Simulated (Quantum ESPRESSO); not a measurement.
# CuPd (Skaergaardite): which magnetic order is lowest, part 3 of 3

Aim: find out which collinear order of CuPd (Skaergaardite) costs least.

Quantum ESPRESSO 7.5; PBE; plane waves with GBRV 1.5 PBE potentials, no spin-orbit coupling.

So far: Run 1 (ferro ++); Run 2 (antiferro q=(0,0,1/2) +−+−); Start 3: antiferro q=(1/2,1/2,1/2) +−+−; Run 4, typed as antiferro q=(0,1/2,1/2) +−+−; Run 5, typed as ferri +−; Run 6, typed as no spin polarisation.

The database entry behind the starting cell differs from later determinations by our own check (about 0.35 % long), so it need not match the best structure at ambient conditions.

### 8. What a mistake does

As a test, an input with a fault in it is run.

pw.in reads:

```
&CONTROL
  calculation = 'scf'
  prefix = 'pwscf'
  outdir = './tmp'
  pseudo_dir = './pseudo'
  disk_io = 'nowf'
/
&SYSTEM
  ibrav = 0
  nat = 2
  ntyp = 2
  ecutwfc = 40
  ecutrho = 280
  nbnd = 22
  occupations = 'smearing'
  smearing = 'fd'
  degauss = 0.00367493
  nspin = 2
  starting_magnetization(1) = 0.0263
  starting_magnetization(2) = 0.0375
  tot_charge = 6
/
&ELECTRONS
  conv_thr = 4d-09
  electron_maxstep = 100
  mixing_beta = 0.3
/
ATOMIC_SPECIES
Cu     63.5460 cu_pbe_v1.2.uspp.F.UPF
Pd    106.4200 pd_pbe_v1.4.uspp.F.UPF
CELL_PARAMETERS angstrom
   2.9880000000    0.0000000000    0.0000000000
   0.0000000000    2.9880000000    0.0000000000
   0.0000000000    0.0000000000    2.9880000000
ATOMIC_POSITIONS crystal
Cu      0.0000000000    0.0000000000    0.0000000000
Pd      0.5000000000    0.5000000000    0.5000000000
K_POINTS automatic
10 10 10 0 0 0
```

Started as:

```
$ OMP_NUM_THREADS=1 mpirun -n 4 pw.x -nk 4 -in pw.in > pw.out
```

What it wrote:

```text
[banner, memory and clock lines left out]
Program PWSCF v.7.5 starts

     Message from routine setup:
     using ibrav=0 with symmetry is DISCOURAGED, use correct ibrav instead

     bravais-lattice index     =            0
     lattice parameter (alat)  =       5.6465  a.u.
     unit-cell volume          =     180.0273 (a.u.)^3
     number of atoms/cell      =            2
     number of atomic types    =            2
     number of electrons       =        29.00
     number of Kohn-Sham states=           22
     kinetic-energy cutoff     =      40.0000  Ry
     charge density cutoff     =     280.0000  Ry
     scf convergence threshold =      4.0E-09
     mixing beta               =       0.3000
     number of iterations used =            8  plain     mixing
     Exchange-correlation=  SLA  PW   PBX  PBC
                           (   1   4   3   4   0   0   0)

     [... lines left out ...]
     PseudoPot. # 1 for Cu read from file:
     cu_pbe_v1.2.uspp.F.UPF
     Pseudo is Ultrasoft + core correction, Zval = 19.0

     PseudoPot. # 2 for Pd read from file:
     pd_pbe_v1.4.uspp.F.UPF
     Pseudo is Ultrasoft + core correction, Zval = 16.0

     atomic species   valence    mass     pseudopotential
     Cu               19.00    63.54600     Cu( 1.00)
     Pd               16.00   106.42000     Pd( 1.00)

     Starting magnetic structure
     atomic species   magnetization
     Cu              0.026
     Pd              0.037

     48 Sym. Ops., with inversion, found

   Cartesian axes

     site n.     atom                  positions (alat units)
         1        Cu     tau(   1) = (   0.0000000   0.0000000   0.0000000  )
         2        Pd     tau(   2) = (   0.5000000   0.5000000   0.5000000  )

     number of k points=    56  Fermi-Dirac smearing, width (Ry)=  0.0037

     Dense  grid:    14243 G-vectors     FFT dimensions: (  32,  32,  32)

     Smooth grid:     6187 G-vectors     FFT dimensions: (  24,  24,  24)

     Generating pointlists ...
     new r_m :   0.3572 (alat units)  2.0171 (a.u.) for type    1
     new r_m :   0.3572 (alat units)  2.0171 (a.u.) for type    2

     Initial potential from superposition of free atoms

     starting charge      33.5000, renormalised to      29.0000

     negative rho (up, down):  3.569E-02 3.311E-02
     Starting wfcs are   25 randomized atomic wfcs

     Self-consistent Calculation

     iteration #  1     ecut=    40.00 Ry     beta= 0.30
     Davidson diagonalization with overlap
     ethr =  1.00E-02,  avg # of iterations =  3.3

     negative rho (up, down):  3.648E-02 3.396E-02

     total energy              =    -605.45340443 Ry
     estimated scf accuracy    <      30.11106584 Ry

     total magnetization       =     1.34 Bohr mag/cell
     absolute magnetization    =     1.36 Bohr mag/cell

     [... further iterations left out ...]

     iteration # 39     ecut=    40.00 Ry     beta= 0.30
     Davidson diagonalization with overlap
     ethr =  1.85E-09,  avg # of iterations =  1.0

     negative rho (up, down):  4.345E-02 3.647E-02

     Magnetic moment per site  (integrated on atomic sphere of radius R)
     atom   1 (R=0.357)  charge= 16.1019  magn=  1.7851
     atom   2 (R=0.357)  charge= 11.8972  magn=  3.1973

     End of self-consistent calculation

     Number of k-points >= 100: set verbosity='high' to print the bands.

     the Fermi energy is    13.6639 ev

!    total energy              =    -609.20874315 Ry
     estimated scf accuracy    <          3.6E-09 Ry
     smearing contrib. (-TS)   =      -0.00135539 Ry
     internal energy E=F+TS    =    -609.20738776 Ry

     The total energy is F=E-TS. E is the sum of the following terms:
     one-electron contribution =    -326.94572683 Ry
     hartree contribution      =     177.81090958 Ry
     xc contribution           =     -63.68738385 Ry
     ewald contribution        =    -396.38518666 Ry

     total magnetization       =     5.16 Bohr mag/cell
     absolute magnetization    =     5.18 Bohr mag/cell

     convergence has been achieved in  39 iterations
```

Elapsed: 14 s, on 4 MPI ranks of Intel Xeon 6975P-C (Granite Rapids), shared host; peak memory 0.31 GiB; 54 s of CPU time.

The run converged, but its input is faulty, so its numbers are not to be trusted.

The fault in the input: a charge that the cell can't hold.

The two runs compared:

```
                   quantity  this run  same start on sound input  difference
        largest moment (μB)    3.1973                          0        3.20
         magnetization (μB)     5.162                          0        5.16
absolute magnetization (μB)     5.177                          0        5.18
```

The two runs differ clearly in the largest moment: 3.20 μB against 0 μB.

### 9. Ranking

An order is kept where moments of 0.15 μB or more survive with the typed signs; meshes match where a doubled cell samples the same k points as the first cell.

Orders:

```
                         start   final state  typed order kept  energy over the lowest (meV a seeded atom)  largest site moment (μB)  net moment (μB a cell of the first run)  mesh matched  CPU time (s)
                      ferro ++  non-magnetic                no                                      0.0275                         0                                        0           yes         29.58
    antiferro q=(0,0,1/2) +-+-  non-magnetic                no                                     0.02751                         0                                        0           yes         124.8
antiferro q=(1/2,1/2,1/2) +-+-  non-magnetic                no                                     0.03107                         0                                        0           yes          87.8
  antiferro q=(0,1/2,1/2) +-+-  non-magnetic                no                                     0.03064                         0                                        0           yes         224.9
                      ferri +-  non-magnetic                no                                      0.0275                         0                                        0           yes         29.21
          no spin polarisation  non-magnetic                 -                                           0                         0                                        0           yes          14.3
```

### 10. Results

```json
{
  "lowest state found": "non-magnetic (from ferro ++, antiferro q=(0,0,1/2) +-+-, antiferro q=(1/2,1/2,1/2) +-+-, antiferro q=(0,1/2,1/2) +-+-, ferri +- and no spin polarisation)",
  "largest site moment": "0 μB"
}
```

What this shows: The lowest state carries no moment, and no start kept one. This is the lowest of 6 collinear or spinless starts, no proof of the ground state.

[Logs and program files are shortened in this print: banners, set-up blocks, solver, clock and traceback lines can be left out without a mark of their own.]

[Logs are printed without paths, hosts, clocks, repeated set-up lines and the standing remarks that a program may print on its own settings, such as how far it seeks lower states.]

[Hosts, paths, dates, database ids (printed as entryN), source tags and the programs' standing remarks are cut or masked in the printed files.]

[Where a cell is said to come from a database of computed structures, the database is the Materials Project.]
